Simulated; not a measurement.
# Charge state −1 of Zn_C in CaZnC2O6 (R-3), part 2 of 2

Wanted: the geometry of Zn_C at charge −1 in CaZnC2O6 (R-3), and the states that it brings. We take a cell of 80 host atoms with 1 C taken out and 1 Zn put in.

Plane-wave PAW DFT, PBEsol; relaxation and single points of a defect supercell at fixed charge in a uniform background.

So far: The starting structure; Geometry, PBEsol.

## 3. Levels and charges at this geometry

Level of this step: plane-wave PAW DFT, PBEsol; single point of a charged defect supercell on the structure relaxed with PBEsol.

Defect states can disperse in a cell of this size, so the energy is taken again at a 2×2×2 shifted mesh, on the relaxed structure. This run also reports how far each state near the gap is spread, and the spin density at the nuclei.

The sampling is now a 2×2×2 shifted mesh.

qm1_M1.point/input.yaml reads:

```yaml
crystal:
  checkpoint: "../qm1_M1.relax.run"
  host: checkpoint
total_charge: -1
basis:
  ecutwfc: 420
  xc_grid: 2
hamiltonian:
  xc: pbesol
kpoints:
  mp_grid: { grid: [2, 2, 2], shift: [0.5, 0.5, 0.5] }
magnetization:
  spin_polarized: true
  initial_magnetization: 1
  spin_locking: { lock_magnetization: hard }
scf:
  occupations: { method: fermi_dirac, width: 0.01 }
  max_iter: 80
output:
  forces: true
  eigenvalues: true
  charged_corrections:
    epsilon: [3.38, 3.38, 2.61]
    static_epsilon: [10.54, 10.54, 8.61]
    defect_position: [0.378862, 0.378862, 0.878862]
  eigenstates: { localisation: true }
  populations: true
  efg: {}
  band_densities: [{ bands: [v1, v1] }, { bands: [c1, c1] }]
  write_density: true
  write_potential: true
  volumetric_format: npy
checkpoint:
  read: "../qm1_M1.relax.run"
  write: "../qm1_M1.point.run"
  compress: false
  write_wavefunctions: false
  write_every: 100000
```

Command:

```sh
> dft run input.yaml --threads 4 --pin off --max-ram 7536MiB --backend cpu --events-out ev --progress --plain --runs-dir out
```

Numbers of over 12 decimals in the logs are rounded to 6 here.

The log of the run:

```text
[...]
crystal.checkpoint: the structure is that of <dir>, a `relax` run, at its step 14: its result, under pbesol at a charge of -1 e; 80 atoms read, 0 with a starting moment; crystal.structure_sha256 for this input is
[...]
Crystal: 80 atoms, lattice volume = 851.613 Å³
Basis set: ecut = 420 eV, 16631 PW (Γ), exchange–correlation on 162×162×162 points (8 copies of the dense FFT grid, shifted against one another)
Bands: 349, of which v1, the nominal top of the filled ones, is band 269 counted from 1 (268 counted from 0)
Symmetry: 1 space group operations
[...]
k-points: 4 of 8 (time reversal used)
[...]
Stability of the state it starts from, as read at its close in the collinear treatment: not read negative (Ritz values of 1 − χ₀K, real part plus size of imaginary part, from 1.0 to 1.2, by its mixing steps under no symmetry); [...]
Starting moments: Σ|m| = 1 μB on 80 of 80 sites; this step starts from the density that it was given
[...]
iter 1 solved again at ethr=9.72e-7 eV; its pass at ethr=3.10e-3 eV (dr2=5.22e-3 eV) is discarded
[...]
SCF iter  10: F=-74517.771986 eV  HF=-74517.771986 eV  |F-HF|=4.67e-9  |Δ(HF+E_count)|=   4.55e-9  Δρ=7.36e-7 (↑6.19e-7 ↓7.36e-7)  dr2=9.06e-9  dr2_m=6.49e-10  M=1.000 μB ∫|m|=1.109 μB  ethr=4.19e-12  ⟨swp⟩=8.0  Hψ=14439  notcnv=0
SCF 1 converged in 10 iterations: F = -74517.771986 eV  dr2 = 9.06e-9
[...]
SCF converged after 10 iterations
[...]
Magnetization: 1.0000 μB (269.0000 up, 268.0000 down)
Absolute magnetization: 1.1151 μB (∫|ρ↑−ρ↓|, with the PAW one-centre terms)
[...]
Per-site moments (μB) at R_I (Å): [(2.1257158734338482e-5, 0.949644), (0.00462563, 0.788925), (3.178312620758084e-8, 0.530883), [... 77 left out ...]
Free energy (F): -74517.771986 eV
[...]
Internal energy: -74517.771985 eV  (E = F + TS)
E sigma→0 (E₀):  -74517.771985 eV
Entropy (-TS):   -0.000000 eV (-0.000 meV/atom)
Fermi energy:    6.458141 (↑ 7.984736, ↓ 6.458141) eV
[...]
--- Forces (eV/Å), atoms counted from 1 ---
  atom   1  Ca    -0.00247826     0.00064524    -0.00155902
  atom   2  Zn    -0.01315582     0.00995973    -0.01250589
  [... 3 atoms left out ...]
  atom   6  O     -0.00386563    -0.00694875     0.01495430
  [... 3 atoms left out ...]
  atom  10  O     -0.01453823    -0.00541261    -0.00492517
  [... 2 atoms left out ...]
  atom  13  Zn    -0.01599059    -0.01164688    -0.02406596
  [... 18 atoms left out ...]
  atom  32  Zn     0.01459274     0.00498580     0.00802309
  [... 2 atoms left out ...]
  atom  35  O     -0.00207844     0.00314921     0.00949078
  [... 3 atoms left out ...]
  atom  39  O      0.00191143     0.00893272     0.00265627
  [... 1 atom left out ...]
  atom  41  Ca    -0.00050867     0.00947452     0.00810268
  [... 10 atoms left out ...]
  atom  52  Zn    -0.00686902     0.01004607     0.00655703
  [... 4 atoms left out ...]
  atom  57  O      0.00268505     0.01017265    -0.01062083
  [... 23 atoms left out ...]
  max |Σ_I F_I| component: 4.09e-5 eV/Å
--- PAW observables at the nuclei: V_zz in 10²¹ V/m², potentials from the cell's mean, atoms counted from 1 ---
  [... 2 lines on atoms farther from the defect left out ...]
  atom   2  Zn V_zz =    -6.463236   η = 0.3674   by run symmetry: allowed
            electrostatic potential = -3942.831339 V   contact ρ = 166246.976797 e/Å³   contact ρ_s (e/Å³): all electrons -0.203619, valence -0.190148
  [... 6 lines on atoms farther from the defect left out ...]
  atom   6  O  V_zz =    +4.684129   η = 0.7222   by run symmetry: allowed
[...]
atom  10  O  V_zz =   +11.367100   η = 0.9392   by run symmetry: allowed
[...]
atom  13  Zn V_zz =   +15.539233   η = 0.5666   by run symmetry: allowed
[...]
atom  32  Zn V_zz =    -6.574811   η = 0.2596   by run symmetry: allowed
[...]
atom  35  O  V_zz =    +7.618705   η = 0.4436   by run symmetry: allowed
[...]
atom  39  O  V_zz =   +11.369613   η = 0.9031   by run symmetry: allowed
[...]
atom  41  Ca V_zz =    -3.504989   η = 0.6458   by run symmetry: allowed
[...]
atom  52  Zn V_zz =    -6.073302   η = 0.7206   by run symmetry: allowed
[...]
atom  57  O  V_zz =   +11.191335   η = 0.6604   by run symmetry: allowed
[...]
F Makov-Payne    = n/a  (the rows are of the electrons' constant alone; dft place-levels tells what screens the charge)
[...]
--- Band table (eV; the first three rows and the last of 8) ---
[...]
[... further k-points left out ...]
--- Löwdin populations: 80 sites ---
  site symbol       q [e]    m [muB]
     0     Ca      8.2987     0.0000
     1     Zn     10.5128     0.0019
  [... 3 atoms left out ...]
     5      O      7.1538     0.2337
  [... 3 atoms left out ...]
     9      O      6.6488     0.0003
  [... 2 atoms left out ...]
    12     Zn     10.4654     0.1042
  [... 18 atoms left out ...]
    31     Zn     10.5021     0.0141
  [... 2 atoms left out ...]
    34      O      7.1422     0.2610
  [... 3 atoms left out ...]
    38      O      6.6531     0.0009
  [... 1 atom left out ...]
    40     Ca      8.2986    -0.0000
  [... 10 atoms left out ...]
    51     Zn     10.5057     0.0083
  [... 4 atoms left out ...]
    56      O      7.1511     0.2837
  [... 23 atoms left out ...]
  spilling = 0.010635 (of n_electrons = 537.000000)
--- Band densities, each state counted as filled ---
  window                                       electrons  max residual (eV)  cut levels
  bands: [v1, v1]                    1.000000 + 1.000000             1.4e-4           0
  bands: [c1, c1]                    1.000000 + 1.000000             5.6e-5           0
```

The job ended after 1.9 min (4 threads of INTEL XEON PLATINUM 8581C at 2.30GHz (Emerald Rapids), shared host; peak memory 5.9 GiB; 7.5 min of CPU time).

Under PBEsol at a 2×2×2 shifted mesh the largest force component on this structure is 0.06 eV/Å.

States next to the filling edge at the first k-point, on the run's own zero (eigenstates.tsv). The participation number counts the atoms that a state is spread over, of 80; bands count from 0.

| spin | band | energy (eV) | occupation | participation | largest share on | share |
| --- | --- | --- | --- | --- | --- | --- |
| down | 262 | 5.651 | 1.00 | 25.7 | O36 | 0.09 |
| down | 263 | 5.670 | 1.00 | 19.4 | O6 | 0.12 |
| down | 264 | 5.838 | 1.00 | 12.8 | O6 | 0.22 |
| down | 265 | 5.851 | 1.00 | 11.3 | O57 | 0.23 |
| down | 266 | 6.120 | 1.00 | 8.7 | O57 | 0.22 |
| down | 267 | 6.313 | 1.00 | 6.2 | O57 | 0.26 |
| down | 268 | 6.635 | 0.00 | 5.9 | O57 | 0.23 |
| down | 269 | 9.787 | 0.00 | 42.3 | C3 | 0.04 |
| down | 270 | 10.076 | 0.00 | 49.7 | C14 | 0.06 |
| down | 271 | 10.528 | 0.00 | 41.5 | C63 | 0.06 |
| down | 272 | 10.671 | 0.00 | 21.7 | C14 | 0.14 |
| up | 263 | 5.593 | 1.00 | 25.1 | O6 | 0.10 |
| up | 264 | 5.728 | 1.00 | 18.5 | O57 | 0.14 |
| up | 265 | 5.754 | 1.00 | 22.3 | O6 | 0.10 |
| up | 266 | 5.915 | 1.00 | 10.1 | O57 | 0.25 |
| up | 267 | 6.081 | 1.00 | 7.9 | O57 | 0.20 |
| up | 268 | 6.168 | 1.00 | 7.1 | O57 | 0.21 |
| up | 269 | 9.785 | 0.00 | 43.2 | C3 | 0.04 |
| up | 270 | 10.065 | 0.00 | 50.9 | C14 | 0.05 |
| up | 271 | 10.527 | 0.00 | 41.8 | C63 | 0.06 |
| up | 272 | 10.669 | 0.00 | 21.3 | C14 | 0.14 |
| up | 273 | 10.735 | 0.00 | 18.2 | C53 | 0.14 |

Under PBEsol at the first k-point of a 2×2×2 shifted mesh, the highest filled state is spin down, spread over 6 of 80 atoms, and the lowest empty one, 0.32 eV above it, is spin down, spread over 6 of 80 atoms.

Valence electrons by atom (Löwdin), nearest atoms first, with the excess over far atoms of the same element, which can also hold differences between inequivalent host sites (the log counts sites from 0):

| atom | distance from the centre (Å) | electrons | excess |
| --- | --- | --- | --- |
| Zn13 | 0.16 | 10.465 | -0.039 |
| O57 | 1.69 | 7.151 | 0.497 |
| O35 | 1.80 | 7.142 | 0.488 |
| O6 | 1.82 | 7.154 | 0.500 |
| O39 | 3.01 | 6.653 | -0.001 |
| Zn52 | 3.04 | 10.506 | 0.001 |
| Zn2 | 3.09 | 10.513 | 0.008 |
| Zn32 | 3.10 | 10.502 | -0.002 |

The largest moments in the atoms' spheres: O57 0.22, O35 0.20, O6 0.18, Zn13 0.14, O36 0.02, Zn32 0.02 μB.

Isotropic hyperfine couplings from the contact spin densities (Fermi contact term with core polarisation, no dipolar part), the largest:

| atom | isotope | distance from the centre (Å) | contact spin density (e/Å³) | A (MHz) |
| --- | --- | --- | --- | --- |
| Zn13 | 67Zn | 0.16 | -1.25 | -52.1 |
| Zn2 | 67Zn | 3.09 | -0.204 | -8.5 |
| O57 | 17O | 1.69 | 0.0921 | -8.3 |
| O36 | 17O | 4.35 | 0.0831 | -7.5 |
| Zn52 | 67Zn | 3.04 | -0.165 | -6.8 |
| O6 | 17O | 1.82 | 0.0749 | -6.7 |
| O35 | 17O | 1.80 | 0.0732 | -6.6 |
| O55 | 17O | 4.37 | 0.0675 | -6.1 |
| Zn32 | 67Zn | 3.10 | -0.0804 | -3.3 |
| O37 | 17O | 3.40 | 0.0351 | -3.2 |

Spin density in the ac plane at fractional y = 0.379, through the centre, with atoms of C and O and Zn within 0.45 Å of it.

Ten even steps from '0' (0.00 e/Å³) to '9' (0.38 e/Å³), each cell a mean:
```
0000000000000000000000000000000000
0000000000034000000000000000000000
0000000000018920000000000000000000
0000000000000320000000000000000000
0000000000000000000000000000000000
0000000000000000000000000000000000
0000000000000000000000000000000000
0000000000000000000000000000000000
0000000000000000000000000000000000
0000000000000000000000000000000000
0000000000000000000000000000000000
0000000000000000000000000000000000
0000000000000000000000000000000000
0000000000000000000000000000000000
0000000000000000000000000000000000
0000000000000000000000000000000000
0000000000000000000000000000000000
0000000000000000000000000000000000
0000000000000000000000000000000000
0000000000000000000000000000000000
0001110000000000000000000000000000
0000374000000000000000000000000000
0000035100000000000000000000000000
0000000000000000000000000000000000
```
Columns run along a (12.0 Å), rows up along c (12.0 Å). Atoms in or near the plane, at fractional coordinates: C at (0.38, 0.38), O at (0.20, 0.07), Zn at (0.37, 0.89), O at (0.25, 0.52), C at (0.87, 0.39), O at (0.75, 0.02), C at (0.88, 0.88), O at (0.74, 0.53).

Electrostatic potential energy in the ac plane at fractional y = 0.379, through the centre, with atoms of C and O and Zn within 0.45 Å of it. With pseudopotentials it is smooth inside the atoms' cores, unlike the true potential.

Values in eV, 13 rows by 16 columns, each cell a mean:
```
 10   7   8   9  -4 -22  -5   9   9   6   7   4 -20 -16   3  11
 11  10  10  11   7 -20 -32  -5  10  11  10  10   8 -20 -33   1
  9  10   7   9  11   8  -5  -4   9  10   9  10  11   8  -7  -2
 10  10   7   6  10  11  10   9  11  11   8   7  10  11  10   9
  6   9   9   7   8  10  10   7   8  10  10   8   9  11   9   6
 -1   3   6 -14   2  10  10   7   2   5   2 -23  -1  11  10   6
  6   2   6 -12 -31   1  10  11   7   3   6 -10 -29  -1   9  10
 11   9   9   9   0 -27 -17   8  11   9   9  10   2 -32 -19   8
 10  10   9  11  10  -3 -28  -7  10  10   9  11  10  -1 -22   0
 11  10   7   8  11  11   7   6   9  10   7   7  11  11   9   8
 10  11   8   6   9  11  10   8   9  10   8   5   8  10   9   8
  3   7 -11   0   9  11  10   6   3   7   8   3   8  10   9   5
  2   2  -3 -22   3   8  10   9   2   1   5 -25 -18   9  11   9
```
Columns run along a (12.0 Å; values clipped at the 3rd and 97th percentile), rows up along c (12.0 Å). Atoms in or near the plane, at fractional coordinates: C at (0.38, 0.38), O at (0.20, 0.07), Zn at (0.37, 0.89), O at (0.25, 0.52), C at (0.87, 0.39), O at (0.75, 0.02), C at (0.88, 0.88), O at (0.74, 0.53).

Valence density in the ac plane at fractional y = 0.379, through the centre, with atoms of C and O and Zn within 0.45 Å of it. It is the smooth field of the valence electrons, not physical close to the nuclei.

Ten steps, logarithmic in the rise over the least value, from '0' (0 e/Å³) to '9' (23 e/Å³), each cell a mean:
```
0000001233343100000000013565420000
0000000012478620000000000234542100
0000000000269963000000000002344320
0001111000025774200001110000134432
1001122100001232210001221000012332
1000122210000001100000122100000111
0000011211000000000000111110000000
0000001110000000000000011100000000
0000011110000000000001111100000000
1100123321000111111001344210000111
1211124653100011111101356642000011
1111013676410000011110136764200000
0000001356542000000000012455421000
0000000023444210000000000134443100
0000000001234432000000000002344320
0000111000013443200001100000134431
1000122100001233210001221000012221
0000112210000011110001222100000111
0000011110000000000000112110000000
0001111110000000000000011110000000
0012332100000000000000111100000000
1112455310000011111001233210000111
1211356642000001112111246541000011
1111124543210000011110136764200000
```
Columns run along a (12.0 Å), rows up along c (12.0 Å). Atoms in or near the plane, at fractional coordinates: C at (0.38, 0.38), O at (0.20, 0.07), Zn at (0.37, 0.89), O at (0.25, 0.52), C at (0.87, 0.39), O at (0.75, 0.02), C at (0.88, 0.88), O at (0.74, 0.53).

From the caveats of place-levels on the PBEsol run of this state at a 2×2×2 shifted mesh, each cut to its opening words:

- charge −1 (1 μB): it parts from the run at its places by a charge that spreads by about 1.7 Å along one vector (1.4 Å or more is wide), by the spins about the atoms, where the [...]

## 4. What came out

| Item | Value |
| --- | --- |
| charge | −1 |
| total moment | 1.00 μB, locked in the input |
| energy gained in the first finished relaxation of this state as set up | 31.45 eV, from the randomly displaced start |
| largest displacement from the ideal sites | 0.57 Å |
| neighbours of Zn13 | O 1.77, O 1.77, O 1.81, O 2.86, Zn 2.99, Zn 3.02, O 3.05 Å |
| correction by place-levels, image charge and alignment (PBEsol) | 0.15 eV |
| move of Zn13 off its site | 0.17 Å |
| highest filled state at the first k-point | spin down, spread over 6 of 80 atoms |
| lowest empty state at the first k-point | 0.32 eV above it, spin down, spread over 6 of 80 atoms |
| largest moment in an atom's sphere | 0.22 μB on O57; 1 other comes within a tenth of that |
| largest contact hyperfine coupling | -52 MHz (67Zn, Zn13) |

At charge −1 the cell relaxes by 31.45 eV from its start (a figure that depends in part on that start) in its first finished relaxation; after the last one (PBEsol) atoms stand up to 0.57 Å from the ideal sites; at the first k-point the highest filled state is spread over 6 of 80 atoms and the lowest empty one lies 0.32 eV above it. place-levels (PBEsol) holds charge −1 at 1 μB, and puts (0/−1) at 1.03 eV and (−1/−2) at 1.14 eV above the valence top, with a gap of 4.05 eV. The energy fell by 31.454 eV from the randomly displaced start; against the sites as typed, O6 ends farthest off, by 0.57 Å, once the mean shift is taken out. Against a neutral run at the same places, place-levels reads the difference in charge as wide (1.70 Å where it is widest against the cell, wide from 1.40 Å); the carrier so read can be that of either run. Limits: PBEsol makes the gap too small and tends to spread out bound carriers.

[Logs are printed without paths, hosts, clocks, repeated set-up lines and the standing remarks that a program may print on its own settings, such as how far it seeks lower states.]

[Hosts, paths, dates, database ids (printed as entryN), source tags and the programs' standing remarks are cut or masked in the printed files.]

[A defect's name tells the site on which it was built; relaxed atoms can leave that site.]

[For some hosts the program warned that the k-mesh of the response run may be too coarse for force constants and the static dielectric constant; such warnings are not shown here.]
